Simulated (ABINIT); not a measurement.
# Ag3SI (R3): a self-consistent loop beyond G0W0, cycle by cycle, part 2 of 3

Wanted: G0W0 and self-consistent gaps of Ag3SI (R3), with the cost of the cycles.

ABINIT 10.8.3; LDA and many-body steps on it, plane waves. Known limits of the many-body steps: not at the basis limit; mesh may overstate the screening; d shell near the gap, gap tends to lie low; no spin-orbit coupling; coarse k mesh.

So far. Step 5 (evGW0, cycle 1): Against G0W0 in ABINIT (2×2×2 mesh, 175 bands, screening to 130.6 eV, Godby-Needs plasmon pole), the gap moves by +0.167 eV. This first cycle still uses the starting levels; it takes the full correction, at all points of the mesh, and its linearised value is 1.166 eV. Step 6 (evGW0, cycle 2): Against the cycle before, the gap moves by −0.095 eV.

## (7) evGW0, cycle 3

Level of this step: evGW0 on LDA, plane waves, norm-conserving pseudopotentials (ABINIT).

The input, run.abi:

```
acell 3*1.0 Angstrom
rprim 
  3.441686693909 1.987058739195 2.810125418200
  -3.441686693909 1.987058739195 2.810125418200
  0.000000000000 -3.974117478390 2.810125418200
ntypat 3
znucl 47 16 53
natom 5
typat 1 1 1 2 3
xred 
  0.530000000000 0.889500000000 0.017500000000
  0.017500000000 0.530000000000 0.889500000000
  0.889500000000 0.017500000000 0.530000000000
  0.031900000000 0.031900000000 0.031900000000
  0.500000000000 0.500000000000 0.500000000000
pp_dirpath "pseudos"
pseudos "Ag.upf, S.upf, I.upf"
ecut 39
ngkpt 2 2 2
nshiftk 1
shiftk 0 0 0
kptopt 1
chksymbreak 0
istwfk *1
occopt 1
irdwfk 1
optdriver 4
nband 175
gwcalctyp 10
ecutsigx 39
symsigma 1
nkptgw 4
kptgw 
  0.0000000000 0.0000000000 0.0000000000
  0.5000000000 0.0000000000 0.0000000000
  0.5000000000 0.5000000000 0.0000000000
  0.5000000000 0.5000000000 0.5000000000
bdgw 
  15 47
  15 47
  15 47
  15 47
ecuteps 4.8
irdscr 1
ppmodel 1
irdqps 1
indata_prefix "in"
outdata_prefix "out"
tmpdata_prefix "tmp"
```

Command:

```
$ OMP_NUM_THREADS=1 mpirun -n 4 abinit run.abi > log
```

Log:

```text
.Version 10.8.3 of ABINIT. v10.8.2 released Aug 2026.

 Symmetries : space group R3 (#146); Bravais hR (rhombohedral)
[... echo of the input left out ...]
== DATASET  1 ==================================================================
-   mpi_nproc: 4, omp_nthreads: 1 (-1 if OMP is not activated)

--- !DatasetInfo
iteration_state: {dtset: 1, }
dimensions: {natom: 5, nkpt: 4, mband: 175, nsppol: 1, nspinor: 1, nspden: 1, mpw: 9104, }
cutoff_energies: {ecut:  39.0, pawecutdg:  -1.0, }
[...]
.  kptgw no:  2; Maximum DeltaE = (  -0.002  -0.000) for band index: 33
.  kptgw no:  3; Maximum DeltaE = (   0.001   0.001) for band index: 31
.  kptgw no:  4; Maximum DeltaE = (  -0.002  -0.000) for band index: 29

== END DATASET(S) ==============================================================
================================================================================

 -outvars: echo values of variables after computation  --------
           etotal      0.0000000000E+00
            nband         175
             nkpt           4
          spgroup         146
 [... the other variables as echoed above ...]

 Calculation completed.
```

Elapsed: 4.5 min, on 4 MPI ranks of Arm Neoverse V1, shared host; peak memory 2.4 GiB.

Numbers from this step:

* quasiparticle gap on the mesh: 1.25 eV
* gap of the density functional on the mesh: 0.5200 eV
* k of the valence top: 0.5, 0.5, 0
* k of the conduction bottom: 0, 0, 0
* least direct quasiparticle gap on the computed points: 1.701 eV

Against the cycle before, the gap moves by +0.012 eV.

## (8) evGW0, cycle 4

run.abi is that of step 7.

Log:

```text
.Version 10.8.3 of ABINIT. v10.8.2 released Aug 2026.

 Symmetries : space group R3 (#146); Bravais hR (rhombohedral)
[... echo of the input left out ...]
== DATASET  1 ==================================================================
-   mpi_nproc: 4, omp_nthreads: 1 (-1 if OMP is not activated)

--- !DatasetInfo
iteration_state: {dtset: 1, }
dimensions: {natom: 5, nkpt: 4, mband: 175, nsppol: 1, nspinor: 1, nspden: 1, mpw: 9104, }
cutoff_energies: {ecut:  39.0, pawecutdg:  -1.0, }
[...]
.  kptgw no:  2; Maximum DeltaE = (   0.000  -0.000) for band index:  2
.  kptgw no:  3; Maximum DeltaE = (  -0.001  -0.000) for band index:  4
.  kptgw no:  4; Maximum DeltaE = (  -0.001  -0.000) for band index:  7

== END DATASET(S) ==============================================================
================================================================================

 -outvars: echo values of variables after computation  --------
           etotal      0.0000000000E+00
            nband         175
             nkpt           4
          spgroup         146
 [... the other variables as echoed above ...]

 Calculation completed.
```

Elapsed: 4.5 min, on 4 MPI ranks; peak memory 2.4 GiB; 18 min of CPU time.

This step gave:

```
quasiparticle gap on the mesh                         : 1.249 eV
gap of the density functional on the mesh             : 0.5200 eV
k of the valence top                                  : 0.5, 0.5, 0
k of the conduction bottom                            : 0, 0, 0
least direct quasiparticle gap on the computed points : 1.699 eV
```

Against the cycle before, the gap moves by −0.001 eV.

## (9) Screening, 2×2×2 mesh, 175 bands, screening to 130.6 eV

This step: RPA screening on LDA, plane waves, norm-conserving pseudopotentials.

Changes to run.abi since step 8:

```diff
@@ -26,22 +26,13 @@
 irdwfk 1
-optdriver 4
+optdriver 3
 nband 175
+ecuteps 4.8
+inclvkb 2
+awtr 1
+symchi 1
 gwcalctyp 10
-ecutsigx 39
-symsigma 1
-nkptgw 4
-kptgw 
-  0.0000000000 0.0000000000 0.0000000000
-  0.5000000000 0.0000000000 0.0000000000
-  0.5000000000 0.5000000000 0.0000000000
-  0.5000000000 0.5000000000 0.5000000000
-bdgw 
-  15 47
-  15 47
-  15 47
-  15 47
-ecuteps 4.8
-irdscr 1
-ppmodel 1
-irdqps 1
+mbpt_sciss 0.850 eV
+nqptdm 1
+qptdm 
+  0 0 0
 indata_prefix "in"
```

Log:

```text
.Version 10.8.3 of ABINIT. v10.8.2 released Aug 2026.

 Symmetries : space group R3 (#146); Bravais hR (rhombohedral)
[... echo of the input left out ...]
== DATASET  1 ==================================================================
-   mpi_nproc: 4, omp_nthreads: 1 (-1 if OMP is not activated)

--- !DatasetInfo
iteration_state: {dtset: 1, }
dimensions: {natom: 5, nkpt: 4, mband: 175, nsppol: 1, nspinor: 1, nspden: 1, mpw: 9104, }
cutoff_energies: {ecut:  39.0, pawecutdg:  -1.0, }
electrons: {nelect:   7.00000000E+01, charge:   0.00000000E+00, occopt:   1.00000000E+00, tsmear:   1.00000000E-02, }

 SCREENING: Calculation of the susceptibility and dielectric matrices

 Based on a program developped by R.W. Godby, V. Olevano, G. Onida, and L. Reining.
 Incorporated in ABINIT by V. Olevano, G.-M. Rignanese, and M. Torrent.
.Using double precision arithmetic ; gwpc =  8

[... cell and pseudopotentials left out ...]
--------------------------------------------------------------------------------

 ==== K-mesh for the wavefunctions ====
 Number of points in the irreducible wedge :     4
[... list of points left out ...]
 Together with  3 symmetry operations and time-reversal symmetry
 yields     8 points in the full Brillouin Zone.

 ==== Q-mesh for the screening function ====
 Number of points in the irreducible wedge :     4
[... list of points left out ...]
 Together with  3 symmetry operations and time-reversal symmetry
 yields     8 points in the full Brillouin Zone.

 setmesh: FFT mesh size selected  =    36x   36x   36
          total number of points  =        46656

 vcoul_init : cutoff-mode = AUXILIARY_FUNCTION
 q-points for optical limit:   1
     1)      0.000010    0.000020    0.000030

 Dielectric matrix will be calculated only for some
 selected q points provided by the user through the input variables
 nqptdm and qptdm

- screening: taking advantage of time-reversal symmetry
- Maximum band index for partially occupied states nbvw = 35
- Remaining bands to be divided among processors   nbcw = 140
- Number of bands treated by each node ~35

 rdqps: reading QP wavefunctions of the previous step
        looking for file in_QPS
 file not found, 1st iteration initialized with KS eigenelements

 screening : performing a first self-consistency
 update of the energies in W by a scissor operator
 applying a scissor operator of [eV] :   0.850

 Number of electrons calculated from density =   70.0000; Expected =   70.0000
 average of density, n =  0.089959
 r_s =    1.3845
 omega_plasma =   28.9319 [eV]

 calculating chi0 at frequencies [eV] :
  1    0.000000E+00    0.000000E+00
  2    0.000000E+00    2.893189E+01

--------------------------------------------------------------------------------
  q-point number  1        q = ( 0.000000, 0.000000, 0.000000) [r.l.u.]
--------------------------------------------------------------------------------
[... chi0 elements left out ...]
 For q-point:  0.000010 0.000020 0.000030
  dielectric constant =  18.5059
  dielectric constant without local fields =  19.7171

  Average fulfillment of the sum rule on Im[epsilon] for q-point    1 :     57.51  [%]
[... wings left out ...]
== END DATASET(S) ==============================================================
================================================================================

 -outvars: echo values of variables after computation  --------
           etotal      0.0000000000E+00
            nband         175
             nkpt           4
          spgroup         146
 [... the other variables as echoed above ...]

 Calculation completed.
```

Wall time 39 s (4 MPI ranks); peak memory 1.4 GiB; 2.6 min of CPU time.

Numbers from this step:

```
ε∞ with local fields, on this mesh, along the program's q direction : 18.51
the same without local fields                                       : 19.72
plasma frequency                                                    : 28.93 eV
plane waves in the screening matrix                                 : 389
```

This screening uses the functional's bands under a rigid shift, the mean opening of the cycle before.

## (10) Screening, 2×2×2 mesh, 175 bands, screening to 130.6 eV

This step: RPA screening on LDA from quasiparticle energies, plane waves, norm-conserving pseudopotentials.

Changes to run.abi since step 9:

```diff
@@ -32,7 +32,9 @@
 symchi 1
+irdqps 1
 gwcalctyp 10
-mbpt_sciss 0.850 eV
-nqptdm 1
+nqptdm 3
 qptdm 
-  0 0 0
+  0.5000000000 0.0000000000 0.0000000000
+  0.5000000000 0.5000000000 0.0000000000
+  0.5000000000 0.5000000000 0.5000000000
 indata_prefix "in"
```

The input, mrgscr.stdin:

```
2
merged
q0_SCR
out_SCR
1
```

Command:

```
$ OMP_NUM_THREADS=1 mpirun -n 4 abinit run.abi > log; mrgscr < mrgscr.stdin
```

Log:

```text
.Version 10.8.3 of ABINIT. v10.8.2 released Aug 2026.

 Symmetries : space group R3 (#146); Bravais hR (rhombohedral)
[... echo of the input left out ...]
== DATASET  1 ==================================================================
-   mpi_nproc: 4, omp_nthreads: 1 (-1 if OMP is not activated)

--- !DatasetInfo
iteration_state: {dtset: 1, }
dimensions: {natom: 5, nkpt: 4, mband: 175, nsppol: 1, nspinor: 1, nspden: 1, mpw: 9104, }
cutoff_energies: {ecut:  39.0, pawecutdg:  -1.0, }
[...]
q-point number  1        q = ( 0.500000, 0.000000, 0.000000) [r.l.u.]
--------------------------------------------------------------------------------
[... chi0 elements left out ...]
  Average fulfillment of the sum rule on Im[epsilon] for q-point    2 :     64.08  [%]

--------------------------------------------------------------------------------
  q-point number  2        q = ( 0.500000, 0.500000, 0.000000) [r.l.u.]
--------------------------------------------------------------------------------
[... chi0 elements left out ...]
  Average fulfillment of the sum rule on Im[epsilon] for q-point    3 :     61.71  [%]

 [... 1 further q-points ...]
```

Elapsed: 24 s, on 4 MPI ranks; peak memory 1.2 GiB; 97 s of CPU time.

Numbers from this step:

- plasma frequency: 28.93 eV
- plane waves in the screening matrix: 389

This screening reads the quasiparticle levels of the cycle before.

## (11) evGW, cycle 1

This step: evGW on LDA, plane waves, norm-conserving pseudopotentials.

Changes to run.abi since step 10:

```diff
@@ -26,12 +26,10 @@
 irdwfk 1
-optdriver 3
+optdriver 4
 nband 175
-ecuteps 4.8
-inclvkb 2
-awtr 1
-symchi 1
-irdqps 1
 gwcalctyp 10
-nqptdm 3
-qptdm 
+ecutsigx 39
+symsigma 1
+nkptgw 4
+kptgw 
+  0.0000000000 0.0000000000 0.0000000000
   0.5000000000 0.0000000000 0.0000000000
@@ -39,2 +37,11 @@
   0.5000000000 0.5000000000 0.5000000000
+bdgw 
+  15 47
+  15 47
+  15 47
+  15 47
+ecuteps 4.8
+irdscr 1
+ppmodel 1
+irdqps 1
 indata_prefix "in"
```

Command:

```
$ OMP_NUM_THREADS=1 mpirun -n 4 abinit run.abi > log
```

Log:

```text
.Version 10.8.3 of ABINIT. v10.8.2 released Aug 2026.

 Symmetries : space group R3 (#146); Bravais hR (rhombohedral)
[... echo of the input left out ...]
== DATASET  1 ==================================================================
-   mpi_nproc: 4, omp_nthreads: 1 (-1 if OMP is not activated)

--- !DatasetInfo
iteration_state: {dtset: 1, }
dimensions: {natom: 5, nkpt: 4, mband: 175, nsppol: 1, nspinor: 1, nspden: 1, mpw: 9104, }
cutoff_energies: {ecut:  39.0, pawecutdg:  -1.0, }
[...]
.  kptgw no:  2; Maximum DeltaE = (   0.090  -0.001) for band index:  7
.  kptgw no:  3; Maximum DeltaE = (   0.080  -0.000) for band index:  7
.  kptgw no:  4; Maximum DeltaE = (  -0.067  -0.000) for band index:  1

== END DATASET(S) ==============================================================
================================================================================

 -outvars: echo values of variables after computation  --------
           etotal      0.0000000000E+00
            nband         175
             nkpt           4
          spgroup         146
 [... the other variables as echoed above ...]

 Calculation completed.
```

Elapsed: 4.5 min, on 4 MPI ranks; peak memory 2.4 GiB.

Numbers from this step:

```
quasiparticle gap on the mesh                         : 1.367 eV
gap of the density functional on the mesh             : 0.5200 eV
k of the valence top                                  : 0.5, 0.5, 0
k of the conduction bottom                            : 0, 0, 0
least direct quasiparticle gap on the computed points : 1.831 eV
```

Against G0W0 in ABINIT (2×2×2 mesh, 175 bands, screening to 130.6 eV, Godby-Needs plasmon pole), the gap moves by +0.201 eV.

## (12) Screening, 2×2×2 mesh, 175 bands, screening to 130.6 eV

This step: RPA screening on LDA, plane waves, norm-conserving pseudopotentials.

Changes to run.abi since step 11:

```diff
@@ -26,22 +26,13 @@
 irdwfk 1
-optdriver 4
+optdriver 3
 nband 175
+ecuteps 4.8
+inclvkb 2
+awtr 1
+symchi 1
 gwcalctyp 10
-ecutsigx 39
-symsigma 1
-nkptgw 4
-kptgw 
-  0.0000000000 0.0000000000 0.0000000000
-  0.5000000000 0.0000000000 0.0000000000
-  0.5000000000 0.5000000000 0.0000000000
-  0.5000000000 0.5000000000 0.5000000000
-bdgw 
-  15 47
-  15 47
-  15 47
-  15 47
-ecuteps 4.8
-irdscr 1
-ppmodel 1
-irdqps 1
+mbpt_sciss 1.011 eV
+nqptdm 1
+qptdm 
+  0 0 0
 indata_prefix "in"
```

Log:

```text
.Version 10.8.3 of ABINIT. v10.8.2 released Aug 2026.

 Symmetries : space group R3 (#146); Bravais hR (rhombohedral)
[... echo of the input left out ...]
== DATASET  1 ==================================================================
-   mpi_nproc: 4, omp_nthreads: 1 (-1 if OMP is not activated)

--- !DatasetInfo
iteration_state: {dtset: 1, }
dimensions: {natom: 5, nkpt: 4, mband: 175, nsppol: 1, nspinor: 1, nspden: 1, mpw: 9104, }
cutoff_energies: {ecut:  39.0, pawecutdg:  -1.0, }
[...]
[... chi0 elements left out ...]
 For q-point:  0.000010 0.000020 0.000030
  dielectric constant =  17.5460
  dielectric constant without local fields =  18.6677

  Average fulfillment of the sum rule on Im[epsilon] for q-point    1 :     57.83  [%]
[... wings left out ...]
== END DATASET(S) ==============================================================
================================================================================

 -outvars: echo values of variables after computation  --------
           etotal      0.0000000000E+00
            nband         175
             nkpt           4
          spgroup         146
 [... the other variables as echoed above ...]

 Calculation completed.
```

The job ended after 39 s (4 MPI ranks; peak memory 1.4 GiB).

Numbers from this step:

* ε∞ with local fields, on this mesh, along the program's q direction: 17.55
* the same without local fields: 18.67
* plasma frequency: 28.93 eV
* plane waves in the screening matrix: 389

This screening uses the functional's bands under a rigid shift, the mean opening of the cycle before.

## (13) Screening, 2×2×2 mesh, 175 bands, screening to 130.6 eV

This step: RPA screening on LDA from quasiparticle energies, plane waves, norm-conserving pseudopotentials.

Changes to run.abi since step 12:

```diff
@@ -32,7 +32,9 @@
 symchi 1
+irdqps 1
 gwcalctyp 10
-mbpt_sciss 1.011 eV
-nqptdm 1
+nqptdm 3
 qptdm 
-  0 0 0
+  0.5000000000 0.0000000000 0.0000000000
+  0.5000000000 0.5000000000 0.0000000000
+  0.5000000000 0.5000000000 0.5000000000
 indata_prefix "in"
```

mrgscr.stdin is that of step 10.

Command:

```
$ OMP_NUM_THREADS=1 mpirun -n 4 abinit run.abi > log; mrgscr < mrgscr.stdin
```

Log:

```text
.Version 10.8.3 of ABINIT. v10.8.2 released Aug 2026.

 Symmetries : space group R3 (#146); Bravais hR (rhombohedral)
[... echo of the input left out ...]
== DATASET  1 ==================================================================
-   mpi_nproc: 4, omp_nthreads: 1 (-1 if OMP is not activated)

--- !DatasetInfo
iteration_state: {dtset: 1, }
dimensions: {natom: 5, nkpt: 4, mband: 175, nsppol: 1, nspinor: 1, nspden: 1, mpw: 9104, }
cutoff_energies: {ecut:  39.0, pawecutdg:  -1.0, }
[...]
q-point number  1        q = ( 0.500000, 0.000000, 0.000000) [r.l.u.]
--------------------------------------------------------------------------------
[... chi0 elements left out ...]
  Average fulfillment of the sum rule on Im[epsilon] for q-point    2 :     64.58  [%]

--------------------------------------------------------------------------------
  q-point number  2        q = ( 0.500000, 0.500000, 0.000000) [r.l.u.]
--------------------------------------------------------------------------------
[... chi0 elements left out ...]
  Average fulfillment of the sum rule on Im[epsilon] for q-point    3 :     62.14  [%]

 [... 1 further q-points ...]
```

The job ended after 24 s (4 MPI ranks; peak memory 1.2 GiB).

Numbers from this step:

* plasma frequency: 28.93 eV
* plane waves in the screening matrix: 389

This screening reads the quasiparticle levels of the cycle before.

## (14) evGW, cycle 2

This step: evGW on LDA, plane waves, norm-conserving pseudopotentials.

Changes to run.abi since step 13:

```diff
@@ -26,12 +26,10 @@
 irdwfk 1
-optdriver 3
+optdriver 4
 nband 175
-ecuteps 4.8
-inclvkb 2
-awtr 1
-symchi 1
-irdqps 1
 gwcalctyp 10
-nqptdm 3
-qptdm 
+ecutsigx 39
+symsigma 1
+nkptgw 4
+kptgw 
+  0.0000000000 0.0000000000 0.0000000000
   0.5000000000 0.0000000000 0.0000000000
@@ -39,2 +37,11 @@
   0.5000000000 0.5000000000 0.5000000000
+bdgw 
+  15 47
+  15 47
+  15 47
+  15 47
+ecuteps 4.8
+irdscr 1
+ppmodel 1
+irdqps 1
 indata_prefix "in"
```

Command:

```
$ OMP_NUM_THREADS=1 mpirun -n 4 abinit run.abi > log
```

Log:

```text
.Version 10.8.3 of ABINIT. v10.8.2 released Aug 2026.

 Symmetries : space group R3 (#146); Bravais hR (rhombohedral)
[... echo of the input left out ...]
== DATASET  1 ==================================================================
-   mpi_nproc: 4, omp_nthreads: 1 (-1 if OMP is not activated)

--- !DatasetInfo
iteration_state: {dtset: 1, }
dimensions: {natom: 5, nkpt: 4, mband: 175, nsppol: 1, nspinor: 1, nspden: 1, mpw: 9104, }
cutoff_energies: {ecut:  39.0, pawecutdg:  -1.0, }
[...]
.  kptgw no:  2; Maximum DeltaE = (  -0.011  -0.000) for band index:  1
.  kptgw no:  3; Maximum DeltaE = (   0.009   0.000) for band index: 13
.  kptgw no:  4; Maximum DeltaE = (   0.012   0.001) for band index: 10

== END DATASET(S) ==============================================================
================================================================================

 -outvars: echo values of variables after computation  --------
           etotal      0.0000000000E+00
            nband         175
             nkpt           4
          spgroup         146
 [... the other variables as echoed above ...]

 Calculation completed.
```

Elapsed: 4.6 min, on 4 MPI ranks; peak memory 2.4 GiB; 18 min of CPU time.

This step gave:

* quasiparticle gap on the mesh: 1.379 eV
* gap of the density functional on the mesh: 0.5200 eV
* k of the valence top: 0.5, 0.5, 0
* k of the conduction bottom: 0, 0, 0
* least direct quasiparticle gap on the computed points: 1.845 eV

Against the cycle before, the gap moves by +0.012 eV.

(Part 2 of 3 ends here.)

[Paths, hosts, dates, memory and timing lines, banners, echoed tables and standing remarks are left out of the program output.]

[Logs are printed without paths, hosts, clocks, repeated set-up lines and the standing remarks that a program may print on its own settings, such as how far it seeks lower states.]

[Runs of the session that timed out or met a known fault of the program may be left out.]

[Hosts, paths, dates, database ids (printed as entryN), source tags and the programs' standing remarks are cut or masked in the printed files.]

[G0W0 gaps are taken among the corrected bands and points alone; a level outside them can change the order at an edge.]

[Where the unnamed code stands beside ABINIT at settings called matched, ABINIT's density can come from a denser mesh and the files from another edition; pairs whose starting gaps differed by over 0.03 eV were left out, so agreement reads better than it is.]
